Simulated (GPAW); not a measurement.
## How Li2O absorbs and reflects light

Wanted: where Li2O starts to absorb, how strongly, and its refractive index.

Main program and level: GPAW 26.7.0; DFT, PBE, plane-wave PAW (GPAW data sets), scalar-relativistic, RPA, optical limit.

Report form: the programs' logs are mostly left out.

## 1. The structure

Symmetry: Fm-3m, No. 225, cubic system. Conventional cell: a = 4.610 Å, b = 4.610 Å, c = 4.610 Å, α = 90.00°, β = 90.00°, γ = 90.00°. O has 8 Li at 2.00 Å nearest. Nearest to Li lie 4 O at 2.00 Å. Farther neighbours and most contacts between anions are not listed.

As a file:

```cif
data_structure
_symmetry_space_group_name_H-M 'P 1'
_symmetry_Int_Tables_number 1
_cell_length_a 3.2598
_cell_length_b 3.2598
_cell_length_c 3.2598
_cell_angle_alpha 60.000
_cell_angle_beta 60.000
_cell_angle_gamma 60.000
_cell_volume 24.49
loop_
_atom_site_label
_atom_site_type_symbol
_atom_site_fract_x
_atom_site_fract_y
_atom_site_fract_z
_atom_site_occupancy
O1 O 0.00000 0.00000 0.00000 1
Li2 Li 0.75000 0.75000 0.75000 1
Li3 Li 0.25000 0.25000 0.25000 1
```

## 2. Ground state

The self-consistent density comes first; it also tells whether there is a gap, which decides the occupations and the need for a Drude term.

This step: DFT, PBE, plane-wave PAW (GPAW data sets), scalar-relativistic, ground state (GPAW 26.7.0).

Input file gs.py:

```python
from ase import Atoms
from ase.dft.bandgap import bandgap
from gpaw import GPAW, PW, FermiDirac

atoms = Atoms(['O', 'Li', 'Li'],
              cell=[[0.000000000000, 2.305000000000, 2.305000000000],
                    [2.305000000000, 0.000000000000, 2.305000000000],
                    [2.305000000000, 2.305000000000, 0.000000000000]],
              scaled_positions=[[0.000000000000, 0.000000000000, 0.000000000000],
                                [0.750000000000, 0.750000000000, 0.750000000000],
                                [0.250000000000, 0.250000000000, 0.250000000000]],
              pbc=[True, True, True])
atoms.calc = GPAW(mode=PW(500), xc='PBE', kpts={'size': (8, 8, 8), 'gamma': True},
                  occupations=FermiDirac(0.05), maxiter=150, txt='gs.txt')
print('energy (eV)', atoms.get_potential_energy())
print('Fermi level (eV)', atoms.calc.get_fermi_level())
print('valence electrons', atoms.calc.get_number_of_electrons())
print('gap (eV)', bandgap(atoms.calc, output=None)[0])
print('direct gap (eV)', bandgap(atoms.calc, direct=True, output=None)[0])
atoms.calc.write('gs.gpw')
```

Run with:

```
OMP_NUM_THREADS=1 python gs.py
```

It took 4.2 s on 1 thread of Arm Neoverse V2, shared host; peak memory 0.13 GiB.

This step gave:

| Property | Result |
| --- | --- |
| energy | -14.00 eV |
| Fermi energy | 3.077 eV |
| gap on the k-mesh | 4.962 eV |
| direct gap on the mesh | 5.262 eV |
| electrons | 8 |

There is a gap, 4.96 eV on this mesh (points off the mesh can give less), so no carriers' term is needed.

## 3. Bands for the response

The response needs many more empty bands than the density does.

This step: DFT, PBE, plane-wave PAW (GPAW data sets), scalar-relativistic, bands at fixed density (GPAW 26.7.0).

Input file nscf.py:

```python
from ase.dft.bandgap import bandgap
from gpaw import GPAW, FermiDirac

calc = GPAW('gs.gpw').fixed_density(kpts={'size': (12, 12, 12), 'gamma': True}, nbands=25, convergence={'bands': 19},
                                    occupations=FermiDirac(0.001), txt='nscf.txt')
print('gap (eV)', bandgap(calc, output=None)[0])
print('direct gap (eV)', bandgap(calc, direct=True, output=None)[0])
print('top band over the Fermi level (eV)', min(calc.get_eigenvalues(kpt=k)[18] for k in range(len(calc.get_ibz_k_points()))) - calc.get_fermi_level())
calc.write('full.gpw', mode='all')
```

Run with:

```
OMP_NUM_THREADS=1 python nscf.py
```

The job ended after 16 s (1 thread; peak memory 0.16 GiB).

## 4. Dielectric function, RPA

Local fields let the induced charge screen the field inside the cell, which as a rule lowers ε, most along directions where the density is uneven.

This step: DFT, PBE, plane-wave PAW (GPAW data sets), scalar-relativistic, RPA, optical limit (GPAW 26.7.0).

Input file df.py:

```python
from gpaw.response.df import DielectricFunction

df = DielectricFunction('full.gpw', frequencies={'type': 'nonlinear', 'domega0': 0.03, 'omega2': 8},
                        ecut=60,
                        eta=0.2,
                        nbands=19,
                        txt='df.txt')
for direction in ['x']:
    df.get_dielectric_function(xc='RPA', direction=direction, filename=f'df_{direction}.csv')
```

Run with:

```
OMP_NUM_THREADS=1 python df.py
```

Elapsed: 3.3 s, on 1 thread; peak memory 0.18 GiB.

This step gave:

* electronic dielectric constant ε∞, mean over x, y and z (by symmetry where fewer were run): 2.678
* main peak of Im epsilon, first axis: 7.398 eV

Some rows of df_x.csv (energy; Re and Im without local fields; Re and Im with them):

```text
0.000000, 2.876831, -0.000000, 2.678090, -0.000000
0.555532, 2.883923, 0.005147, 2.684269, 0.004484
1.143969, 2.907424, 0.010974, 2.704743, 0.009559
1.768324, 2.952336, 0.018113, 2.743856, 0.015771
2.431988, 3.027360, 0.027740, 2.809160, 0.024138
3.138794, 3.148887, 0.042421, 2.914867, 0.036886
3.893091, 3.352444, 0.069255, 3.091810, 0.060198
4.699832, 3.739494, 0.140412, 3.428583, 0.122589
5.564682, 4.468910, 0.728314, 4.049844, 0.655085
6.494155, 5.339236, 2.338894, 4.703559, 1.906988
7.495775, 2.345347, 3.924096, 2.445848, 3.425227
8.578281, 0.889649, 3.284497, 1.211531, 3.047936
9.751884, 1.114620, 0.618218, 0.902610, 0.634232
11.028587, 2.532323, 2.269233, 2.245985, 1.903821
12.422601, 2.057441, 2.633666, 1.785929, 1.875302
13.950874, -0.125623, 2.606925, 0.498011, 2.434800
15.633783, -0.069102, 1.110705, 0.088014, 1.090796
17.496047, 0.283235, 0.836432, 0.416208, 0.783322
19.567954, 0.233905, 0.712366, 0.368401, 0.744820
```

Values under the direct gap are tails of Lorentzian lines. Im ε, E ∥ x against photon energy; read off at these points:

```
photon energy (eV)  Im ε, E ∥ x
              0.00            0
              0.50      0.00403
              1.00      0.00827
              1.50       0.0130
              2.00       0.0184
              2.50       0.0252
              3.00       0.0339
              3.50       0.0462
              4.00       0.0651
              4.50       0.0991
              5.00        0.189
              5.50        0.589
              6.00         1.07
              6.50         1.93
              7.00         3.23
              7.38         3.54
              7.50         3.42
              8.00         3.10
              8.50         3.07
              9.00         2.41
              9.50        0.962
             10.00        0.512
             10.50        0.836
             11.00         1.86
             11.50         2.01
             12.00         1.89
             12.50         1.95
             13.00         2.58
             13.34         2.83
             13.50         2.63
             14.00         2.46
             14.50         1.85
             15.00         1.49
             15.50         1.16
             16.00         1.05
             16.50        0.817
             17.00        0.851
             17.50        0.783
             18.00        0.911
             18.50        0.678
             19.00        0.727
             19.50        0.725
             20.00        0.551
             20.50        0.453
             21.00        0.441
             21.50        0.285
```

Table of Re ε, E ∥ x by photon energy:

photon energy (eV), Re ε, E ∥ x and a bar from the least value:
```
        0       2.68 ###################
        1       2.70 ###################
        2       2.76 ####################
        3       2.89 ####################
        4       3.12 ######################
        5       3.64 ##########################
        6       4.28 ##############################
        7       3.52 #########################
        8       1.99 ##############
        9       0.23 ##
       10       1.38 ##########
       11       2.29 ################
       12       1.61 ############
       13       1.50 ###########
       14       0.42 ####
       15      -0.11 
       16       0.11 #
       17       0.37 ###
       18       0.43 ####
       19       0.40 ###
       20       0.28 ###
       21       0.40 ###
```

Table of refractive index n and extinction k by photon energy:

```
photon energy (eV)      n        k
               0.0   1.64        0
               0.5   1.64  0.00123
               1.0   1.64  0.00252
               1.5   1.65  0.00393
               2.0   1.66  0.00554
               2.5   1.68  0.00749
               3.0   1.70  0.00998
               3.5   1.73   0.0134
               4.0   1.77   0.0184
               4.5   1.82   0.0272
               5.0   1.91   0.0495
               5.5   2.01    0.146
               6.0   2.09    0.256
               6.5   2.21    0.436
               7.0   2.04    0.793
               7.5   1.82    0.938
               8.0   1.69    0.921
               8.5   1.52     1.01
               9.0   1.15     1.05
               9.5  0.863    0.558
              10.0   1.19    0.215
              10.5   1.55    0.270
              11.0   1.62    0.574
              11.5   1.51    0.666
              12.0   1.43    0.661
              12.5   1.51    0.648
              13.0   1.50    0.861
              13.5   1.29     1.02
              14.0   1.21     1.02
              14.5  0.937    0.988
              15.0  0.833    0.896
              15.5  0.777    0.746
              16.0  0.763    0.689
              16.5  0.728    0.561
              17.0  0.806    0.528
              17.5  0.808    0.485
              18.0  0.846    0.539
              18.5  0.725    0.468
              19.0  0.785    0.463
              19.5  0.782    0.463
              20.0  0.672    0.410
              20.5  0.702    0.323
              21.0  0.706    0.312
              21.5  0.668    0.213
```

The reflectivity at normal incidence, E ∥ x has structure finer than the step of the table below, so its rows give means over 0.5 eV, whole bins alone (the curve runs from 0 to 21.9 eV). Peaks (eV: height): 8.89: 20.0, 14.31: 21.4, 18.27: 10.4, 19.81: 10.1.

Reflectivity at normal incidence, E ∥ x against photon energy; means over each step:

photon energy (eV), reflectivity at normal incidence, E ∥ x (%) and a bar from the least value:
```
      0.5        5.9 ######
      1.0        5.9 ######
      1.5        6.0 ######
      2.0        6.2 #######
      2.5        6.4 #######
      3.0        6.7 ########
      3.5        7.1 ########
      4.0        7.7 #########
      4.5        8.5 ##########
      5.0        9.8 #############
      5.5       11.4 ###############
      6.0       12.9 ##################
      6.5       15.8 ######################
      7.0       17.3 #########################
      7.5       17.2 #########################
      8.0       16.3 #######################
      8.5       17.7 #########################
      9.0       19.2 ############################
      9.5        9.4 ############
     10.0        2.1 
     10.5        5.7 ######
     11.0        9.6 ############
     11.5       10.2 #############
     12.0        9.8 #############
     12.5       10.5 ##############
     13.0       14.4 ####################
     13.5       17.4 #########################
     14.0       18.7 ###########################
     14.5       20.5 ##############################
     15.0       19.4 ############################
     15.5       16.2 #######################
     16.0       14.3 ####################
     16.5       11.3 ###############
     17.0        8.7 ###########
     17.5        7.8 #########
     18.0        8.6 ###########
     18.5        9.0 ###########
     19.0        7.4 #########
     19.5        8.2 ##########
     20.0        9.2 ############
     20.5        6.6 #######
     21.0        6.2 #######
     21.5        5.4 #####
```

Values under the direct gap are tails of Lorentzian lines. Table of Im ε, E ∥ x by photon energy; read off at these points:

```
photon energy (eV)  without local fields  with local fields
              0.00                     0                  0
              0.50               0.00462            0.00403
              1.00               0.00949            0.00827
              1.50                0.0149             0.0130
              2.00                0.0212             0.0184
              2.50                0.0289             0.0252
              3.00                0.0390             0.0339
              3.50                0.0531             0.0462
              4.00                0.0749             0.0651
              4.50                 0.114             0.0991
              5.00                 0.215              0.189
              5.50                 0.655              0.589
              6.00                  1.22               1.07
              6.50                  2.37               1.93
              7.00                  3.88               3.23
              7.38                  4.17               3.54
              7.50                  3.91               3.42
              8.00                  3.56               3.10
              8.50                  3.33               3.07
              9.00                  2.24               2.41
              9.50                 0.892              0.962
             10.00                 0.536              0.512
             10.50                 0.977              0.836
             11.00                  2.22               1.86
             11.50                  2.38               2.01
             12.00                  2.40               1.89
             12.50                  2.80               1.95
             13.00                  3.50               2.58
             13.17                  3.56               2.74
             13.34                  3.36               2.83
             13.50                  2.95               2.63
             14.00                  2.59               2.46
             14.50                  1.78               1.85
             15.00                  1.45               1.49
             15.50                  1.17               1.16
             16.00                  1.06               1.05
             16.50                 0.843              0.817
             17.00                 0.904              0.851
             17.50                 0.837              0.783
             18.00                 0.938              0.911
             18.50                 0.664              0.678
             19.00                 0.730              0.727
             19.50                 0.705              0.725
             20.00                 0.513              0.551
             20.50                 0.440              0.453
             21.00                 0.421              0.441
             21.50                 0.273              0.285
```

From ε follow the optical constants at some laser and lamp lines:

```
wavelength (nm)     n      k  R (%)     1/α
           1550  1.64  0.002    5.9   62 µm
           1064  1.64  0.003    5.9   29 µm
            633  1.66  0.005    6.2  9.3 µm
            532  1.67  0.007    6.3  6.2 µm
            365  1.72  0.013    7.0  2.3 µm
            248  1.91  0.049    9.8  399 nm
            193  2.19  0.388   15.2   40 nm
```

Below the direct gap, k and the depth come from the tails of the Lorentzian lines, not from transitions.

Rows near the edge hang on the gap, which this functional as a rule makes too small, and phonon-assisted absorption is left out.

## 5. Summary of results

```
electronic dielectric constant ε∞, mean over x, y and z (by symmetry where fewer were run) (RPA) : 2.68
main peak of Im epsilon, first axis                                                              : 7.40 eV
```

At this level (PBE, RPA) Li2O has ε∞ = 2.68 and n = 1.64 at 1550 nm, and Im ε peaks at 7.4 eV. On the mesh the gap is 4.96 eV and the least direct gap 5.26 eV, so on this mesh the band edges lie at different points. Local fields change the static value along x from 2.88 to 2.68 (-7 %). Distinct maxima of Im ε, read by a parabola through the highest points, lie at 7.40 eV (3.5), 11.54 eV (2.0), 13.31 eV (2.8) and 18.04 eV (0.92). Excitons and phonon-assisted transitions are missing; PBE gaps are as a rule too small, which pulls the onset down and ε∞ up. The sum runs over mesh points, so small or evenly spaced maxima can still be ripples of the mesh. In this version of GPAW the matrix elements of the optical limit are incomplete, which can lower ε − 1 by up to a tenth where first-row anions or d states rule, and shift it by more in d metals.

[Machine, clock and banner lines and Python warnings are left out of the logs.]

[Logs are printed without paths, hosts, clocks, repeated set-up lines and the standing remarks that a program may print on its own settings, such as how far it seeks lower states.]

[Hosts, paths, dates, database ids (printed as entryN), source tags and the programs' standing remarks are cut or masked in the printed files.]
